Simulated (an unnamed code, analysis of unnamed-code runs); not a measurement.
## MgB2C2 (Pnnm), nudged elastic band: V_Mg hop (2.8 Å) (q = 0)

Aim: the barrier of one jump in MgB2C2 (Pnnm) at charge 0: V_Mg hop (2.8 Å). The model is a cell of 60 host atoms with 1 Mg taken out; Mg is the atom that moves.

Program: the unnamed code. Level of theory: plane-wave PAW DFT, PBEsol; nudged elastic band between two relaxed defect structures. Results are calculated unless marked as measured.

### 1. Set-up

The cell holds 59 atoms: 11 Mg, 24 B and 24 C. Cell: a = 8.529 Å, b = 8.529 Å, c = 8.298 Å, α = 90.0°, β = 90.0°, γ = 65.6°. It derives from MgB2C2 (space group Pnnm). Nearest the centre at fractional (0.500, 0.500, 0.500): Mg24 at 1.38 Å, C35 at 1.87 Å, C34 at 1.87 Å, B25 at 2.01 Å, B28 at 2.01 Å, C59 at 2.76 Å, C56 at 2.76 Å, C40 at 2.76 Å.

The cell's shortest repeat is 8.3 Å.

### 2. Relaxation of the start point, charge 0

A barrier is counted from a minimum, so both ends are relaxed first. Small random displacements break the symmetry of the ideal sites, so that the defect can distort if it gains by it.

Input file q0.start/input.yaml:

```yaml
crystal:
  lattice:
    - [4.61704896, 7.1710112, 0.0]
    - [-4.61704896, 7.1710112, 0.0]
    - [0.0, 0.0, 8.29768847]
  atoms:
    - { symbol: Mg, position: [0.0, 0.5, 0.16666667] }
    - { symbol: Mg, position: [0.5, 0.0, 0.16666667] }
    - { symbol: Mg, position: [0.0, 0.0, 0.0] }
    - { symbol: Mg, position: [0.5, 0.5, 0.0] }
    - { symbol: B, position: [0.30686491, 0.42274145, 0.16666667] }
    - { symbol: B, position: [0.80686491, 0.92274145, 0.16666667] }
    - { symbol: B, position: [0.19313509, 0.07725855, 0.16666667] }
    - { symbol: B, position: [0.69313509, 0.57725855, 0.16666667] }
    - { symbol: B, position: [0.42274145, 0.80686491, 0.0] }
    - { symbol: B, position: [0.92274145, 0.30686491, 0.0] }
    - { symbol: B, position: [0.07725855, 0.69313509, 0.0] }
    - { symbol: B, position: [0.57725855, 0.19313509, 0.0] }
    - { symbol: C, position: [0.00257364, 0.21824658, 0.16666667] }
    - { symbol: C, position: [0.50257364, 0.71824658, 0.16666667] }
    - { symbol: C, position: [0.49742636, 0.28175342, 0.16666667] }
    - { symbol: C, position: [0.99742636, 0.78175342, 0.16666667] }
    - { symbol: C, position: [0.21824658, 0.50257364, 0.0] }
    - { symbol: C, position: [0.71824658, 0.00257364, 0.0] }
    - { symbol: C, position: [0.28175342, 0.99742636, 0.0] }
    - { symbol: C, position: [0.78175342, 0.49742636, 0.0] }
    - { symbol: Mg, position: [0.0, 0.5, 0.5] }
    - { symbol: Mg, position: [0.5, 0.0, 0.5] }
    - { symbol: Mg, position: [0.0, 0.0, 0.33333333] }
    - { symbol: Mg, position: [0.5, 0.5, 0.33333333] }
    - { symbol: B, position: [0.30686491, 0.42274145, 0.5] }
    - { symbol: B, position: [0.80686491, 0.92274145, 0.5] }
    - { symbol: B, position: [0.19313509, 0.07725855, 0.5] }
    - { symbol: B, position: [0.69313509, 0.57725855, 0.5] }
    - { symbol: B, position: [0.42274145, 0.80686491, 0.33333333] }
    - { symbol: B, position: [0.92274145, 0.30686491, 0.33333333] }
    - { symbol: B, position: [0.07725855, 0.69313509, 0.33333333] }
    - { symbol: B, position: [0.57725855, 0.19313509, 0.33333333] }
    - { symbol: C, position: [0.00257364, 0.21824658, 0.5] }
    - { symbol: C, position: [0.50257364, 0.71824658, 0.5] }
    - { symbol: C, position: [0.49742636, 0.28175342, 0.5] }
    - { symbol: C, position: [0.99742636, 0.78175342, 0.5] }
    - { symbol: C, position: [0.21824658, 0.50257364, 0.33333333] }
    - { symbol: C, position: [0.71824658, 0.00257364, 0.33333333] }
    - { symbol: C, position: [0.28175342, 0.99742636, 0.33333333] }
    - { symbol: C, position: [0.78175342, 0.49742636, 0.33333333] }
    - { symbol: Mg, position: [0.0, 0.5, 0.83333333] }
    - { symbol: Mg, position: [0.5, 0.0, 0.83333333] }
    - { symbol: Mg, position: [0.0, 0.0, 0.66666667] }
    - { symbol: B, position: [0.30686491, 0.42274145, 0.83333333] }
    - { symbol: B, position: [0.80686491, 0.92274145, 0.83333333] }
    - { symbol: B, position: [0.19313509, 0.07725855, 0.83333333] }
    - { symbol: B, position: [0.69313509, 0.57725855, 0.83333333] }
    - { symbol: B, position: [0.42274145, 0.80686491, 0.66666667] }
    - { symbol: B, position: [0.92274145, 0.30686491, 0.66666667] }
    - { symbol: B, position: [0.07725855, 0.69313509, 0.66666667] }
    - { symbol: B, position: [0.57725855, 0.19313509, 0.66666667] }
    - { symbol: C, position: [0.00257364, 0.21824658, 0.83333333] }
    - { symbol: C, position: [0.50257364, 0.71824658, 0.83333333] }
    - { symbol: C, position: [0.49742636, 0.28175342, 0.83333333] }
    - { symbol: C, position: [0.99742636, 0.78175342, 0.83333333] }
    - { symbol: C, position: [0.21824658, 0.50257364, 0.66666667] }
    - { symbol: C, position: [0.71824658, 0.00257364, 0.66666667] }
    - { symbol: C, position: [0.28175342, 0.99742636, 0.66666667] }
    - { symbol: C, position: [0.78175342, 0.49742636, 0.66666667] }
basis:
  ecutwfc: 420
  xc_grid: 2
hamiltonian:
  xc: pbesol
kpoints:
  mp_grid: { grid: [1, 1, 1] }
scf:
  occupations: { method: fixed }
  max_iter: 80
output:
  forces: true
relax:
  f_tol: 0.02
  max_steps: 70
  random_displacement: { amplitude: 0.03, seed: 7190 }
```

Command:

```console
$ dft run input.yaml --threads 4 --pin off --max-ram 7536MiB --backend cpu --events-out ev --progress --plain --runs-dir out
```

Numbers of over 12 decimals in the logs are rounded to 6 here.

The log of the run:

```text
[... repeated set-up lines and file paths are left out, and long positions are rounded to six places ...]
The last accepted step is kept in <dir> (removed where the run ends without a failure and the disk answers)
Engine: dft, x86_64-unknown-linux-gnu
Pseudopotentials: kind: paw
Pseudopotential: Mg, paw, valence charge 10, recommended cutoff 420 eV (normal), Mg.paw
Pseudopotential: B, paw, valence charge 3, recommended cutoff 420 eV (normal), B.paw
Pseudopotential: C, paw, valence charge 4, recommended cutoff 420 eV (normal), C.paw
Functional definition: PBEsol
  exchange = pbesol_x
  correlation = pbesol_c
Crystal: 59 atoms, lattice volume = 549.455 Å³
Basis set: ecut = 420 eV, 10723 PW (Γ), exchange–correlation on 120×120×120 points (8 copies of the dense FFT grid, shifted against one another)
Bands: 198, of which v1, the nominal top of the filled ones, is band 139 counted from 1 (138 counted from 0)
Symmetry: 1 space group operations
k-points: 1
Non-local potential: Mg, projectors of the file, l = 0: 3, l = 1: 2, l = 2: 1
Non-local potential: B, projectors of the file, l = 0: 2, l = 1: 2, l = 2: 1
Non-local potential: C, projectors of the file, l = 0: 2, l = 1: 2, l = 2: 1
PAW form: soft (Blöchl's): semilocal exchange-correlation on the pseudo side does not see the compensation charge
PAW frozen core: Mg, regenerated for the run's functional, and the local potential with it (the file was generated under x = pbe(κ = 0.804, μ = 0.219515), c = pbe(β = 0.066725))
PAW frozen core: B, regenerated for the run's functional, and the local potential with it (the file was generated under x = pbe(κ = 0.804, μ = 0.219515), c = pbe(β = 0.066725))
PAW frozen core: C, regenerated for the run's functional, and the local potential with it (the file was generated under x = pbe(κ = 0.804, μ = 0.219515), c = pbe(β = 0.066725))
PAW one-centre angular grid: Mg, 110 points (default); XC on 64 Gauss nodes
PAW one-centre angular grid: B, 110 points (default); XC on 64 Gauss nodes
PAW one-centre angular grid: C, 110 points (default); XC on 64 Gauss nodes
Initial density: superposition of atomic densities (neutral atoms: chi_scale 0, normalization atom), corrected by the library's trained network
Initial wavefunctions: pseudopotential atomic-orbital guess
Functional: x = pbesol(κ = 0.804, μ = 0.123457), c = pbesol(β = 0.046)
SCF iter   1: F=—  HF=-30622.769478 eV  |F-HF|=—  |Δ(HF+E_count)|=         —  Δρ=1.06e-2  dr2=5.08e-1  ethr=1.77e-3  ⟨swp⟩=5.0  Hψ=615  notcnv=0  defer=56
preconditioner: auto → Resta (q_TF=auto, 2.435 Å⁻¹)  ε∞=4.2  [insulator: Δε(μ)=0.254 eV  Ē_g=12.217 eV  n_scr=148 (ndim 8)  ℏωp=21.8 eV  f_vac=0.006  ε∞_Penn≈4.2]
SCF iter   2: F=—  HF=-30622.665311 eV  |F-HF|=—  |Δ(HF+E_count)|=   1.04e-1  Δρ=5.53e-3  dr2=1.34e-1  ethr=1.83e-4  ⟨swp⟩=2.0  Hψ=208  notcnv=0  defer=57
SCF iter   3: F=—  HF=-30622.634145 eV  |F-HF|=—  |Δ(HF+E_count)|=   3.12e-2  Δρ=8.68e-4  dr2=5.90e-3  ethr=4.81e-5  ⟨swp⟩=2.0  Hψ=222  notcnv=0  defer=37
automatic band count: iteration 3 solves 178 bands in place of 198: the levels show a gap, and the empty bands left out lie too high to hold charge; the band table lists the bands solved (type scf.n_extra_bands for more)
SCF iter   4: F=—  HF=-30622.633499 eV  |F-HF|=—  |Δ(HF+E_count)|=   6.45e-4  Δρ=3.26e-4  dr2=6.87e-4  ethr=2.12e-6  ⟨swp⟩=2.0  Hψ=236  notcnv=0  defer=37
SCF iter   5: F=—  HF=-30622.633533 eV  |F-HF|=—  |Δ(HF+E_count)|=   3.34e-5  Δρ=1.29e-4  dr2=1.56e-4  ethr=2.47e-7  ⟨swp⟩=2.0  Hψ=231  notcnv=0  defer=37
SCF iter   6: F=—  HF=-30622.633531 eV  |F-HF|=—  |Δ(HF+E_count)|=   2.21e-6  Δρ=3.82e-5  dr2=1.35e-5  ethr=5.61e-8  ⟨swp⟩=2.0  Hψ=221  notcnv=0  defer=37
SCF iter   7: F=-30622.633531 eV  HF=-30622.633532 eV  |F-HF|=7.80e-7  |Δ(HF+E_count)|=   1.54e-6  Δρ=1.62e-5  dr2=2.53e-6  ethr=3.60e-9  ⟨swp⟩=4.0  Hψ=492  notcnv=0
SCF 1 converged in 7 iterations: F = -30622.633531 eV  dr2 = 2.53e-6
  greatest PAW one-centre occupation: 1.000 electrons in one spin orbital (limit 2), on the Mg atom at site 22 (counted from 0), in its partial waves of l = 0
relax step   1: F+E_penalty+E_count = -30622.63353133 eV  Δ(F+E_penalty+E_count) = +0.000e0 eV  max|allowed force component| = 2.424e0 eV/Å  Δτ_max = 0.0000 Å  (7 SCF iters, dr2 threshold 1.00e-5 eV, accepted)
[... the SCF cycles and remarks between the steps are left out from here to the last step ...]
relax step   2: F+E_penalty+E_count = -30623.63119515 eV  Δ(F+E_penalty+E_count) = -9.977e-1 eV  max|allowed force component| = 1.421e0 eV/Å  Δτ_max = 0.0957 Å  (5 SCF iters, dr2 threshold 1.00e-4 eV, accepted)
relax step   3: F+E_penalty+E_count = -30624.00374020 eV  Δ(F+E_penalty+E_count) = -3.725e-1 eV  max|allowed force component| = 1.785e-1 eV/Å  Δτ_max = 0.0792 Å  (5 SCF iters, dr2 threshold 1.00e-4 eV, accepted)
relax step   4: F+E_penalty+E_count = -30624.01981350 eV  Δ(F+E_penalty+E_count) = -1.607e-2 eV  max|allowed force component| = 7.448e-2 eV/Å  Δτ_max = 0.0327 Å  (6 SCF iters, dr2 threshold 1.99e-6 eV, accepted)
SCF iter   1: F=—  HF=-30624.025305 eV  |F-HF|=—  |Δ(HF+E_count)|=         —  Δρ=1.07e-3  dr2=4.69e-3  ethr=1.16e-5  ⟨swp⟩=4.0  Hψ=334  notcnv=0  defer=37
automatic band count: iteration 1 solves 178 bands in place of 198: the levels show a gap, and the empty bands left out lie too high to hold charge; the band table lists the bands solved (type scf.n_extra_bands for more)
SCF iter   2: F=—  HF=-30624.024029 eV  |F-HF|=—  |Δ(HF+E_count)|=   1.28e-3  Δρ=5.45e-4  dr2=1.20e-3  ethr=1.69e-6  ⟨swp⟩=1.0  Hψ=186  notcnv=0  defer=37
SCF iter   3: F=—  HF=-30624.023629 eV  |F-HF|=—  |Δ(HF+E_count)|=   4.00e-4  Δρ=5.91e-5  dr2=1.78e-5  ethr=4.30e-7  ⟨swp⟩=2.0  Hψ=236  notcnv=0  defer=35
SCF iter   4: F=—  HF=-30624.023757 eV  |F-HF|=—  |Δ(HF+E_count)|=   1.28e-4  Δρ=2.11e-5  dr2=2.10e-6  ethr=6.41e-9  ⟨swp⟩=2.0  Hψ=238  notcnv=0  defer=35
SCF iter   5: F=—  HF=-30624.023758 eV  |F-HF|=—  |Δ(HF+E_count)|=   2.37e-7  Δρ=5.38e-6  dr2=2.39e-7  ethr=7.57e-10  ⟨swp⟩=2.0  Hψ=195  notcnv=0  defer=35
SCF iter   6: F=-30624.023758 eV  HF=-30624.023758 eV  |F-HF|=1.69e-8  |Δ(HF+E_count)|=   5.00e-9  Δρ=2.00e-6  dr2=3.81e-8  ethr=3.60e-11  ⟨swp⟩=4.0  Hψ=548  notcnv=0
SCF 5 converged in 6 iterations: F = -30624.023758 eV  dr2 = 3.81e-8
relax step   5: F+E_penalty+E_count = -30624.02375752 eV  Δ(F+E_penalty+E_count) = -3.944e-3 eV  max|allowed force component| = 1.498e-2 eV/Å  Δτ_max = 0.0066 Å  (6 SCF iters, accepted)
SCF converged after 6 iterations
Free energy (F): -30624.023758 eV
Harris-Foulkes:  -30624.023758 eV  (|F-HF|=1.69e-8)
Internal energy: -30624.023758 eV  (E = F + TS)
E sigma→0 (E₀):  -30624.023758 eV
Fermi energy:    7.075482 eV
--- Per-component energies (eV) ---
  E_band       = -3435.877451
  E_kinetic    = 4183.040894
  E_local      = -21711.976784  (includes V_loc(G=0)·N_el)
  E_nonlocal   = 1983.045906
  E_hartree    = 7689.798539
  E_xc         = -2242.216824
  E_vxc        = -2766.246596  (∫ρ·V_xc dr)
  E_paw        = -7183.593553  (= ΣΔE_a)
  E_vpaw       = -503.333132  (= ΣTr[D̂ρ^β])
  E_aug_tail   = 0.000105  (compensation charges beyond the density's cutoff)
  E_ewald      = -13343.629000
  E_core_change = 1.506960  (= ΣΔE_core)
  E_smearing   = -0.000000  (= −TS)
  E_closure    = -0.000000  (closes the sum)
  Σ components = -30624.023758   (vs F -30624.023758, Δ=0.00e0)
--- Forces (eV/Å), atoms counted from 1 ---
  atom   1  Mg    -0.00293438     0.00156965     0.00071539
  atom   2  Mg     0.00228504     0.00033465    -0.00149473
  [... 21 atoms left out ...]
  atom  24  Mg     0.00106706     0.00016512     0.00922700
  atom  25  B      0.01381007     0.01292961    -0.00928327
  [... 2 atoms left out ...]
  atom  28  B     -0.00852050    -0.01401931    -0.00150141
  [... 5 atoms left out ...]
  atom  34  C      0.00672227     0.00779334    -0.00340072
  atom  35  C     -0.00975744    -0.00845411    -0.00229717
  [... 1 atom left out ...]
  atom  37  C     -0.00605166     0.00159729     0.00973401
  [... 2 atoms left out ...]
  atom  40  C      0.00304917    -0.00443710     0.00115796
  [... 7 atoms left out ...]
  atom  48  B     -0.00590500    -0.00021265     0.00061254
  [... 7 atoms left out ...]
  atom  56  C     -0.00258150    -0.00374162     0.00725496
  [... 2 atoms left out ...]
  atom  59  C     -0.00092937     0.00454036    -0.00593928
  max |Σ_I F_I| component: 1.99e-5 eV/Å
--- Relaxed structure (5 steps of the walk, 5 accepted, 0 SCFs on fresh bases) ---
  F+E_penalty+E_count = -30624.02375752 eV   max|allowed force component| = 1.498e-2 eV/Å
  atoms:
    - { symbol: Mg, position: [-0.000248, 0.500120, 0.166636] }
    - { symbol: Mg, position: [0.499625, 0.000385, 0.166670] }
    [... 21 atoms left out ...]
    - { symbol: Mg, position: [0.499643, 0.500350, 0.351437] }
    - { symbol: B, position: [0.299599, 0.430251, 0.502797] }
    [... 2 atoms left out ...]
    - { symbol: B, position: [0.699778, 0.570355, 0.502735] }
    [... 5 atoms left out ...]
    - { symbol: C, position: [0.510398, 0.719095, 0.499783] }
    - { symbol: C, position: [0.489027, 0.281530, 0.499787] }
    [... 1 atom left out ...]
    - { symbol: C, position: [0.215761, 0.507462, 0.333924] }
    [... 2 atoms left out ...]
    - { symbol: C, position: [0.783640, 0.493117, 0.333915] }
    [... 7 atoms left out ...]
    - { symbol: B, position: [0.432964, 0.792915, 0.666644] }
    [... 7 atoms left out ...]
    - { symbol: C, position: [0.211796, 0.504111, 0.666661] }
    [... 2 atoms left out ...]
    - { symbol: C, position: [0.787545, 0.496372, 0.666653] }
```

It took 6.1 s on 4 threads of Intel Xeon Platinum 8488C (Sapphire Rapids), shared host; peak memory 0.7 GiB; 21 s of CPU time.

The steps of the relaxation:

| step | energy less that of the first step (eV) | largest force component (eV/Å) |
| --- | --- | --- |
| 1 | 0.0000 | 2.4236 |
| 2 | -0.9977 | 1.4209 |
| 3 | -1.3702 | 0.1785 |
| 4 | -1.3863 | 0.0745 |
| 5 | -1.3902 | 0.0150 |

The atoms that moved most (Å, from the sites as typed, ahead of the random displacement, the mean shift of all atoms taken out):

| atom | dx | dy | dz | length |
| --- | --- | --- | --- | --- |
| Mg4 | 0.000 | 0.000 | -0.151 | 0.151 |
| Mg24 | 0.000 | 0.000 | 0.150 | 0.150 |
| B51 | -0.115 | 0.027 | 0.000 | 0.118 |
| B48 | 0.114 | -0.026 | 0.000 | 0.117 |
| B29 | 0.084 | 0.026 | 0.005 | 0.088 |
| B9 | 0.084 | 0.026 | -0.005 | 0.088 |
| B12 | -0.084 | -0.026 | -0.005 | 0.088 |
| B32 | -0.084 | -0.026 | 0.006 | 0.088 |

Neighbours of Mg24 at the end:

| atom | distance (Å) |
| --- | --- |
| C34 | 2.268 |
| C35 | 2.269 |
| B29 | 2.382 |
| B32 | 2.382 |
| B28 | 2.385 |
| B25 | 2.385 |
| C37 | 2.401 |
| C40 | 2.402 |
| C14 | 2.412 |
| C15 | 2.412 |

This step gave:

| Item | Value |
| --- | --- |
| free energy | -30624.0238 eV |
| largest move from the ideal geometry of this structure, a common shift of the far atoms taken out | 0.1518 Å |

The relaxation gained 1.390 eV and ended with a largest force component of 0.015 eV/Å.

### 3. Relaxation of the end point, charge 0

The end point is relaxed in the same cell and settings, so that the two energies compare.

Input file q0.end/input.yaml:

```yaml
crystal:
  lattice:
    - [4.61704896, 7.1710112, 0.0]
    - [-4.61704896, 7.1710112, 0.0]
    - [0.0, 0.0, 8.29768847]
  atoms:
    - { symbol: Mg, position: [0.0, 0.5, 0.16666667] }
    - { symbol: Mg, position: [0.5, 0.0, 0.16666667] }
[... 21 atom lines left out ...]
    - { symbol: Mg, position: [0.5, 0.5, 0.666667] }
    - { symbol: B, position: [0.30686491, 0.42274145, 0.5] }
[... 2 atom lines left out ...]
    - { symbol: B, position: [0.69313509, 0.57725855, 0.5] }
[... 3 atom lines left out ...]
    - { symbol: B, position: [0.57725855, 0.19313509, 0.33333333] }
[... 1 atom line left out ...]
    - { symbol: C, position: [0.50257364, 0.71824658, 0.5] }
    - { symbol: C, position: [0.49742636, 0.28175342, 0.5] }
[... 1 atom line left out ...]
    - { symbol: C, position: [0.21824658, 0.50257364, 0.33333333] }
[... 2 atom lines left out ...]
    - { symbol: C, position: [0.78175342, 0.49742636, 0.33333333] }
[... 7 atom lines left out ...]
    - { symbol: B, position: [0.42274145, 0.80686491, 0.66666667] }
[... 2 atom lines left out ...]
    - { symbol: B, position: [0.57725855, 0.19313509, 0.66666667] }
[... 4 atom lines left out ...]
    - { symbol: C, position: [0.21824658, 0.50257364, 0.66666667] }
[... 2 atom lines left out ...]
    - { symbol: C, position: [0.78175342, 0.49742636, 0.66666667] }
basis:
  ecutwfc: 420
  xc_grid: 2
hamiltonian:
  xc: pbesol
kpoints:
  mp_grid: { grid: [1, 1, 1] }
scf:
  occupations: { method: fixed }
  max_iter: 80
output:
  forces: true
relax:
  f_tol: 0.02
  max_steps: 70
  random_displacement: { amplitude: 0.03, seed: 7190 }
```

The log of the run:

```text
[...]
Crystal: 59 atoms, lattice volume = 549.455 Å³
Basis set: ecut = 420 eV, 10723 PW (Γ), exchange–correlation on 120×120×120 points (8 copies of the dense FFT grid, shifted against one another)
Bands: 198, of which v1, the nominal top of the filled ones, is band 139 counted from 1 (138 counted from 0)
Symmetry: 1 space group operations
k-points: 1
[...]
SCF iter   1: F=—  HF=-30622.748737 eV  |F-HF|=—  |Δ(HF+E_count)|=         —  Δρ=1.06e-2  dr2=5.14e-1  ethr=1.77e-3  ⟨swp⟩=5.0  Hψ=658  notcnv=0  defer=56
[...]
SCF iter   7: F=-30622.608553 eV  HF=-30622.608553 eV  |F-HF|=6.58e-8  |Δ(HF+E_count)|=   1.71e-6  Δρ=1.57e-5  dr2=2.13e-6  ethr=3.60e-9  ⟨swp⟩=4.0  Hψ=553  notcnv=0
SCF 1 converged in 7 iterations: F = -30622.608553 eV  dr2 = 2.13e-6
[...]
max |Σ_I F_I| component: 8.64e-6 eV/Å
--- Relaxed structure (6 steps of the walk, 6 accepted, 0 SCFs on fresh bases) ---
  F+E_penalty+E_count = -30624.02375817 eV   max|allowed force component| = 1.299e-2 eV/Å
  atoms:
    - { symbol: Mg, position: [-0.000251, 0.500119, 0.167217] }
    - { symbol: Mg, position: [0.499668, 0.000344, 0.167636] }
    [... 21 atoms left out ...]
    - { symbol: Mg, position: [0.499625, 0.500317, 0.648344] }
    - { symbol: B, position: [0.299521, 0.430227, 0.497266] }
    [... 2 atoms left out ...]
    - { symbol: B, position: [0.699775, 0.570308, 0.497242] }
    [... 5 atoms left out ...]
    - { symbol: C, position: [0.510399, 0.719077, 0.500183] }
    - { symbol: C, position: [0.488927, 0.281508, 0.500164] }
    [... 1 atom left out ...]
    - { symbol: C, position: [0.211793, 0.504150, 0.333327] }
    [... 2 atoms left out ...]
    - { symbol: C, position: [0.787577, 0.496388, 0.333321] }
    [... 7 atoms left out ...]
    - { symbol: B, position: [0.433352, 0.799885, 0.666012] }
    [... 7 atoms left out ...]
    - { symbol: C, position: [0.215697, 0.507437, 0.666047] }
    [... 2 atoms left out ...]
    - { symbol: C, position: [0.783635, 0.493041, 0.666060] }
[key lines of the parts left out:]
SCF converged after 2 iterations
Free energy (F): -30624.023758 eV
Fermi energy:    7.075299 eV
```

Wall time 7.8 s (4 threads); peak memory 0.69 GiB.

Relaxation path:

| step | energy less that of the first step (eV) | largest force component (eV/Å) |
| --- | --- | --- |
| 1 | 0.0000 | 3.1245 |
| 2 | -1.0253 | 1.8592 |
| 3 | -1.3963 | 0.1690 |
| 4 | -1.4099 | 0.0908 |
| 5 | -1.4152 | 0.0130 |
| 6 | -1.4152 | 0.0130 |

The atoms that moved most (Å, from the sites as typed, ahead of the random displacement, the mean shift of all atoms taken out):

| atom | dx | dy | dz | length |
| --- | --- | --- | --- | --- |
| Mg24 | 0.000 | 0.000 | -0.152 | 0.152 |
| Mg4 | 0.000 | 0.000 | 0.151 | 0.151 |
| B32 | -0.115 | 0.027 | 0.000 | 0.118 |
| B29 | 0.114 | -0.026 | 0.000 | 0.117 |
| B51 | -0.084 | -0.026 | -0.005 | 0.088 |
| B12 | -0.084 | -0.026 | 0.005 | 0.088 |
| B48 | 0.084 | 0.026 | -0.005 | 0.088 |
| B9 | 0.084 | 0.026 | 0.005 | 0.088 |

Neighbours of Mg24 at the end:

| atom | distance (Å) |
| --- | --- |
| C34 | 2.268 |
| C35 | 2.268 |
| B51 | 2.382 |
| B48 | 2.382 |
| B28 | 2.385 |
| B25 | 2.385 |
| C56 | 2.402 |
| C59 | 2.402 |
| C53 | 2.413 |
| C54 | 2.413 |

This step gave:

| Quantity | Value |
| --- | --- |
| free energy | -30624.0238 eV |
| largest move from the ideal geometry of this structure, a common shift of the far atoms taken out | 0.1534 Å |

The relaxation gained 1.415 eV and ended with a largest force component of 0.013 eV/Å. The end lies within 1 meV of the start.

(Part 1 of 3 ends here.)

[Logs are printed without paths, hosts, clocks, repeated set-up lines and the standing remarks that a program may print on its own settings, such as how far it seeks lower states.]

[Hosts, paths, dates, database ids (printed as entryN), source tags and the programs' standing remarks are cut or masked in the printed files.]
